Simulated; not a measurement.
## HfS2 (P-3m1): spin-orbit coupling beyond the local functionals

Wanted: gaps of HfS2 (P-3m1) with and without spin-orbit coupling, with cost.

Calculated with the unnamed code; density functionals with and without spin-orbit coupling, plane waves, PAW.

**What was measured.**

- Gap 1.96 eV: fundamental indirect gap, quoted from earlier experiment; bulk crystal (quoted in “Stress-Tuned Optical Transitions in Layered 1T-MX2 (M= Hf, Zr, Sn; X= S, Se) Crystals”, 2022, arxiv:2210.12074).

**1. Starting point**

Symmetry: P-3m1, No. 164, trigonal system. Conventional cell: a = 3.635 Å, b = 3.635 Å, c = 5.850 Å, α = 90.00°, β = 90.00°, γ = 120.00°. Nearest to Hf lie 6 S at 2.55 Å. Nearest to S lie 3 Hf at 2.55 Å. Farther neighbours and most contacts between anions are not listed.

Geometry: measured lattice cell, ions relaxed with PBE; the structure entry is the Materials Project's. The runs that relaxed it are not among those shown. Spin-orbit coupling is left out unless a step names it.

**2. HSE06, 6×6×2 mesh**

This step: DFT, HSE06, plane waves, PAW; PAW set soft_1.

The input, input.yaml:

```yaml
crystal:
  lattice:
    - [3.635, 0.0, 0.0]
    - [-1.8175, 3.148002, 0.0]
    - [0.0, 0.0, 5.85]
  atoms:
    - { symbol: Hf, position: [0.0, 0.0, 0.0] }
    - { symbol: S, position: [0.6666666667, 0.3333333333, 0.753059903] }
    - { symbol: S, position: [0.3333333333, 0.6666666667, 0.246940097] }
kpoints:
  mp_grid: { grid: [6, 6, 2] }
  band_path:
    path:
      - [0.0, 0.0, 0.0]
      - [0.50000002, -3.0e-08, 0.0]
      - [0.33333335, 0.33333329, 0.0]
      - [0.0, 0.0, 0.5]
      - [0.50000002, -3.0e-08, 0.5]
      - [0.33333335, 0.33333329, 0.5]
      - [0.033333335, 0.033333329, 0.0]
      - [0.0, 0.25, 0.25]
    npoints: 1
hamiltonian:
  xc: hse06
  pseudopotentials: { kind: paw, paw: { folder: soft_1 } }
scf:
  occupations: { method: fixed }
  n_extra_bands: 5
output:
  eigenvalues: true
```

Command:

```bash
$ dft run input.yaml --threads 3 --pin off --max-ram 92160MiB --backend cuda --events-out ev --progress --plain --runs-dir out --devices 1 --max-vram 13GiB
```

Numbers of over 12 decimals in the logs are rounded to 6 here.

Output:

```text
scf.n_extra_bands = 5 over 19 filled bands (N_el = 38.0): the run solves 24 bands
GPUs: using 1 of 1 available (devices: 1).
Engine: dft, x86_64-unknown-linux-gnu
Pseudopotentials: kind: paw
Pseudopotential: Hf, paw, valence charge 26, recommended cutoff 420 eV (normal), soft_1/Hf.paw
Pseudopotential: S, paw, valence charge 6, recommended cutoff 420 eV (normal), soft_1/S.paw
Functional definition: HSE06
  parameter a = 0.25
  parameter omega = 0.11/bohr
  exchange = pbe_x - a*pbe_x_sr(omega) + a*exact_x_sr(omega)
  correlation = pbe_c
davidson cushion auto → on  (no smearing: the cushion is to keep the highest requested band from converging to the state above it; pin scf.eigensolver.cushion to override)
device memory: the entry about to start is reckoned to put 0.6 GiB on a device that reports 47.4 GiB free (of which the cap on the GPU budget leaves the run 13.0 GiB)
GPU FFT provider: cuFFT
GPU libraries: cuBLAS 13.8.2, cuFFT 12.4.0, cuSOLVER 12.3.4
Crystal: 3 atoms, lattice volume = 66.941 Å³
Basis set: ecut = 420 eV, 1315 PW (Γ)
Bands: 24, of which v1, the nominal top of the filled ones, is band 19 counted from 1 (18 counted from 0)
Symmetry: 12 space group operations
Space group: P-3m1 (ITA 164), of the structure as read, at distance tolerance 4.1e-5 Å
k-points: 14 of 72
Non-local potential: Hf, projectors of the file, l = 0: 3, l = 1: 2, l = 2: 2, l = 3: 3
Non-local potential: S, projectors of the file, l = 0: 2, l = 1: 2, l = 2: 1
PAW form: soft (Blöchl's): semilocal exchange-correlation on the pseudo side does not see the compensation charge
PAW frozen core: Hf, regenerated for the run's functional, and the local potential with it (the file was generated under x = pbe(κ = 0.804, μ = 0.219515), c = pbe(β = 0.066725))
PAW frozen core: S, regenerated for the run's functional, and the local potential with it (the file was generated under x = pbe(κ = 0.804, μ = 0.219515), c = pbe(β = 0.066725))
PAW one-centre angular grid: Hf, 590 points (default); XC on 64 Gauss nodes
PAW one-centre angular grid: S, 110 points (default); XC on 64 Gauss nodes
Initial density: superposition of atomic densities (chi_scale 0.1, normalization cell, long waves kept (reshape's long-wave potential 0.07 eV rms))
Initial wavefunctions: pseudopotential atomic-orbital guess
GPU buffer pool allocated for 25000 grid points (all kernels)
GPU transforms: local potential and band sums: pruned to the plane-wave sphere, on 25×25×40
Functional: x = pbe(κ = 0.804, μ = 0.219515), c = pbe(β = 0.066725), warm-up for x = pbe(κ = 0.804, μ = 0.219515) + 0.25 (exact − pbe) at short range (hse, ω = 0.207870 Å⁻¹), c = pbe(β = 0.066725); HSE06 as pw.x's `hse` composes it (authors' and Libxc's form: `xc: wpbeh`)
[...]
Frozen-core exchange: fock
SCF iter   1: F=—  HF=-17532.646923 eV  |F-HF|=—  |Δ(HF+E_count)|=         —  Δρ=8.54e-5  dr2=8.46e-6  ethr=1.41e-5  ⟨swp⟩=2.0  Hψ=742  notcnv=0
preconditioner: auto → none  [insulator: Δε(μ)=1.818 eV  Ē_g=15.055 eV  n_scr=22 (ndim 8)  ℏωp=24.9 eV  f_vac=0.064]
iter 2 solved again at ethr=9.67e-10 eV; its pass at ethr=2.13e-8 eV (dr2=3.67e-7 eV) is discarded
SCF iter   2: F=—  HF=-17532.646922 eV  |F-HF|=—  |Δ(HF+E_count)|=   7.52e-7  Δρ=2.18e-5  dr2=6.13e-7  ethr=9.67e-10  ⟨swp⟩=2.7  Hψ=1724  notcnv=0
SCF iter   3: F=-17532.646924 eV  HF=-17532.646924 eV  |F-HF|=1.87e-8  |Δ(HF+E_count)|=   1.51e-6  Δρ=6.91e-6  dr2=3.05e-8  ethr=9.67e-10  ⟨swp⟩=4.1  Hψ=1102  notcnv=0
SCF 3 converged in 3 iterations: F = -17532.646924 eV  dr2 = 3.05e-8
hybrid outer 2: dexx = +1.689e-6 eV, tail = 1.30e-7 eV, Δε = 7.23e-3 eV (about 3.33e-4 eV left of the loop's levels)
the search or the solves at the SCF's close seem to have found levels that the self-consistency loop had missed (the run counts 1). By its estimate they hold under 1e-12 electrons; where the run keeps them, the occupations were computed again with them
device memory: the entry about to start is reckoned to put 0.4 GiB on a device that reports 51.3 GiB free (of which the cap on the GPU budget leaves the run 13.0 GiB)
NSCF: frozen V_eff on 8 k-points
hybrid SCF converged: 2 outer / 10 inner (+7 warm-up), last move |dexx| = 1.69e-6 eV, tail = 1.30e-7 eV
Stability not checked: this state was not tested for a lower state beside it, because the functional holds exact exchange (a hybrid, or Hartree-Fock), whose exchange loop this test does not read (fock_operator; see scf.lower_state_search)
Free energy (F): -17532.646924 eV
Frozen-core exchange: fock
Harris-Foulkes:  -17532.646924 eV  (|F-HF|=1.87e-8)
Internal energy: -17532.646924 eV  (E = F + TS)
E sigma→0 (E₀):  -17532.646924 eV
Fermi energy:    8.018328 eV
--- Per-component energies (eV) ---
  E_band       = -322.511570
  E_kinetic    = 611.715242
  E_local      = -9415.482754  (includes V_loc(G=0)·N_el)
  E_nonlocal   = 115.358057
  E_hartree    = 4466.427195
  E_xc         = -353.264578
  E_vxc        = -333.298944  (∫ρ·V_xc dr)
  E_exx        = -137.776891  (= α·E_x^exact, valence–valence)
  E_paw        = -8856.162663  (= ΣΔE_a)
  E_vpaw       = 41.898582  (= ΣTr[D̂ρ^β])
  E_aug_tail   = 0.000077  (compensation charges beyond the density's cutoff)
  E_ewald      = -3964.426145
  E_core_change = 0.965535  (= ΣΔE_core)
  E_smearing   = -0.000000  (= −TS)
  E_closure    = -0.000000  (closes the sum)
  Σ components = -17532.646924   (vs F -17532.646924, Δ=0.00e0)
--- Band table (eV; the first three rows and the last of 14) ---
  k-point 0: bands = [... 15 lower, 4.8655, 7.8602, 7.8602, 8.0183, 10.8557, 10.8557, 11.5659, 14.3624, ... 1 higher]
  k-point 1: bands = [... 15 lower, 4.9150, 5.9638, 7.7054, 7.7054, 10.8038, 10.8038, 11.8263, 14.8699, ... 1 higher]
  k-point 2: bands = [... 15 lower, 5.0270, 6.1728, 7.2225, 7.8900, 10.7079, 11.6485, 12.0217, 13.9779, ... 1 higher]
  k-point 13: bands = [... 15 lower, 3.8606, 5.4586, 5.9614, 5.9614, 11.7471, 12.3241, 12.3241, 15.2822, ... 1 higher]
```

Elapsed: 17 s, on 1 × NVIDIA H100 80GB HBM3 (shared by 6 runs) with 3 threads of AMD EPYC 7R13 (Zen 3), shared host; peak memory 1.1 GiB; 15 s of CPU time.

Numbers from this step:

```yaml
gap: 1.812 eV
valence_top_at: k = (0.033, 0.033, 0.000)
conduction_bottom_at: L
least_direct_gap: 2.805 eV
exact_exchange_fraction: 0.25
```

The gap is indirect, with the least direct gap 0.99 eV higher.

**3. HSE06+SOC, 6×6×2 mesh**

Spin-orbit coupling can split or shift the edges; a non-collinear run measures by how much.

This step: DFT, HSE06 with spin-orbit coupling, plane waves, PAW; PAW set soft_1.

Changes to input.yaml since step 2:

```diff
@@ -24,6 +24,9 @@
   xc: hse06
-  pseudopotentials: { kind: paw, paw: { folder: soft_1 } }
+  pseudopotentials: { kind: paw_fr, paw: { folder: soft_1 } }
 scf:
-  occupations: { method: fixed }
-  n_extra_bands: 5
+  occupations: { method: fermi_dirac, width: 0.02 }
+  n_extra_bands: 10
+magnetization:
+  noncollinear: true
+  spin_orbit: true
 output:
```

Output:

```text
[...]
GPUs: using 1 of 1 available (devices: 1).
[...]
non-collinear run that drives no moment, with spin-orbit: no starting moment large enough to seed its density (crystal.atoms[].spin), no starting occupations that ask for one, no magnetisation constraint and no magnetic field, so the semilocal B_xc is pinned to zero
[...]
GPU FFT provider: cuFFT
GPU libraries: cuBLAS 13.8.2, cuFFT 12.4.0, cuSOLVER 12.3.4
Crystal: 3 atoms, lattice volume = 66.941 Å³
Basis set: ecut = 420 eV, 1315 PW (Γ)
Bands: 48, of which v1, the nominal top of the filled ones, is band 38 counted from 1 (37 counted from 0)
Symmetry: 12 space group operations + 12 with time reversal
[...]
k-points: 14 of 72
Projection manifold: j_resolved (fully-relativistic pseudo-atomic orbitals)
[...]
GPU buffer pool allocated for 25000 grid points (all kernels)
[...]
SCF iter   1: F=—  HF=-17551.069356 eV  |F-HF|=—  |Δ(HF+E_count)|=         —  Δρ=5.90e-2  dr2=6.76e0  dr2_m=0.00e0 (ungated)  ethr=1.00e-1  |M|=0.00e0 ∫|m|=0.00e0 μB  |m|>n=0.0e0 m-floor=0.0e0 τ_xc=0.0e0  β_m=0.30  ⟨swp⟩=3.7  Hψ=2299  notcnv=0
[...]
SCF iter   8: F=-17549.647777 eV  HF=-17549.647777 eV  |F-HF|=7.60e-7  |Δ(HF+E_count)|=   3.56e-5  Δρ=4.01e-5  dr2=6.55e-7  dr2_m=0.00e0 (ungated)  ethr=1.02e-7  |M|=0.00e0 ∫|m|=0.00e0 μB  |m|>n=0.0e0 m-floor=0.0e0 τ_xc=0.0e0  ⟨swp⟩=4.0  Hψ=1954  notcnv=0
SCF 1 stopped early in 8 iterations: F = -17549.647777 eV  dr2 = 6.55e-7
[...]
GPU FFT provider: cuFFT
GPU libraries: cuBLAS 13.8.2, cuFFT 12.4.0, cuSOLVER 12.3.4
Projection manifold: j_resolved (fully-relativistic pseudo-atomic orbitals)
[...]
GPU buffer pool allocated for 25000 grid points (all kernels)
[...]
Frozen-core exchange: fock
SCF iter   1: F=—  HF=-17534.604427 eV  |F-HF|=—  |Δ(HF+E_count)|=         —  Δρ=6.58e-3  dr2=5.56e-2  dr2_m=0.00e0 (ungated)  ethr=1.72e-8  |M|=0.00e0 ∫|m|=0.00e0 μB  |m|>n=0.0e0 m-floor=0.0e0 τ_xc=0.0e0  β_m=0.30  ⟨swp⟩=10.9  Hψ=4575  notcnv=0
[...]
SCF iter   6: F=-17534.562666 eV  HF=-17534.562675 eV  |F-HF|=9.78e-6  |Δ(HF+E_count)|=   2.01e-4  Δρ=1.22e-4  dr2=1.32e-5  dr2_m=0.00e0 (ungated)  ethr=5.72e-9  |M|=0.00e0 ∫|m|=0.00e0 μB  |m|>n=0.0e0 m-floor=0.0e0 τ_xc=0.0e0  ⟨swp⟩=5.0  Hψ=2412  notcnv=0
SCF 2 stopped early in 6 iterations: F = -17534.562666 eV  dr2 = 1.32e-5
[...]
hybrid outer 1: dexx = +1.601e-2 eV, tail = 1.11e-3 eV
GPU FFT provider: cuFFT
GPU libraries: cuBLAS 13.8.2, cuFFT 12.4.0, cuSOLVER 12.3.4
Projection manifold: j_resolved (fully-relativistic pseudo-atomic orbitals)
GPU buffer pool allocated for 25000 grid points (all kernels)
[...]
Frozen-core exchange: fock
SCF iter   1: F=—  HF=-17534.562350 eV  |F-HF|=—  |Δ(HF+E_count)|=         —  Δρ=7.65e-5  dr2=6.55e-6  dr2_m=0.00e0 (ungated)  ethr=1.47e-5  |M|=0.00e0 ∫|m|=0.00e0 μB  |m|>n=0.0e0 m-floor=0.0e0 τ_xc=0.0e0  β_m=0.30  ⟨swp⟩=2.2  Hψ=1350  notcnv=0
[...]
SCF iter   6: F=-17534.562353 eV  HF=-17534.562353 eV  |F-HF|=3.78e-10  |Δ(HF+E_count)|=   5.43e-8  Δρ=9.20e-7  dr2=2.39e-9  dr2_m=0.00e0 (ungated)  ethr=1.60e-12 (applied; sched 1.41e-12)  |M|=0.00e0 ∫|m|=0.00e0 μB  |m|>n=0.0e0 m-floor=0.0e0 τ_xc=0.0e0  ⟨swp⟩=3.2  Hψ=3403  notcnv=0  defer=1
SCF 3 converged in 6 iterations: F = -17534.562353 eV  dr2 = 2.39e-9
[...]
NSCF: frozen V_eff on 8 k-points
[...]
Magnetization: |M| = 0.0000 μB,  M = (+0.0000, +0.0000, +0.0000) μB
Absolute magnetization: 0.0000 μB (∫|m|)
  site 0: m = (+0.0000, +0.0000, +0.0000) μB, |m| = 0.0000 μB  (R = 1.05 Å)
  site 1: m = (+0.0000, +0.0000, +0.0000) μB, |m| = 0.0000 μB  (R = 1.05 Å)
  site 2: m = (+0.0000, +0.0000, +0.0000) μB, |m| = 0.0000 μB  (R = 1.05 Å)
Free energy (F): -17534.562353 eV
Frozen-core exchange: fock
[...]
Internal energy: -17534.562353 eV  (E = F + TS)
E sigma→0 (E₀):  -17534.562353 eV
Fermi energy:    8.931545 eV
[...]
--- Band table (eV; the first three rows and the last of 14) ---
  k-point 0: bands = [... 34 lower, 7.9396, 7.9396, 8.0445, 8.0445, 10.8219, 10.8219, 10.8703, 10.8703, ... 6 higher]
  k-point 1: bands = [... 34 lower, 7.6194, 7.6194, 7.7807, 7.7807, 10.7892, 10.7892, 10.8156, 10.8156, ... 6 higher]
  k-point 2: bands = [... 34 lower, 7.2137, 7.2137, 7.8920, 7.8920, 10.7058, 10.7058, 11.6270, 11.6270, ... 6 higher]
  k-point 13: bands = [... 34 lower, 5.9548, 5.9548, 5.9626, 5.9626, 11.7379, 11.7379, 12.2286, 12.2286, ... 6 higher]
```

Wall time 50 s (1 × NVIDIA H100 80GB HBM3 (shared by 6 runs) with 3 threads); peak memory 1.7 GiB.

Numbers from this step:

```
gap                     : 1.796 eV
valence top at          : Γ
conduction bottom at    : L
least direct gap        : 2.777 eV
exact-exchange fraction : 0.25
```

The gap stands −0.02 eV against HSE06.

**4. Together**

Times are wall times on 1 × NVIDIA H100 80GB HBM3 (shared by 6 runs) with 3 threads of AMD EPYC 7R13 (Zen 3), shared host, good to a factor of about two.

| level | gap (eV) | with coupling (eV) | change (eV) | time | with coupling |
| --- | --- | --- | --- | --- | --- |
| HSE06 | 1.81 | 1.80 | −0.02 | 17 s | 50 s |

**5. Outcome**

- HSE06: 1.81 eV
- HSE06+SOC: 1.80 eV

**Reading.** Spin-orbit coupling changes the gap by −0.02 eV and the least direct gap by −0.03 eV. Against experiment, by HSE06+SOC: the gap of 1.80 eV lies −0.16 eV from the measured 1.96 eV (indirect, quoted 2022). The lattice is static and excitons are left out.

[Paths, hosts, dates, memory and timing lines, banners, echoed tables and standing remarks are left out of the program output.]

[Logs are printed without paths, hosts, clocks, repeated set-up lines and the standing remarks that a program may print on its own settings, such as how far it seeks lower states.]

[Runs of the session that timed out or met a known fault of the program may be left out.]

[Cells called generated may have been cut or substituted from an entry of the Crystallography Open Database or the Materials Project.]

[Hosts, paths, dates, database ids (printed as entryN), source tags and the programs' standing remarks are cut or masked in the printed files.]
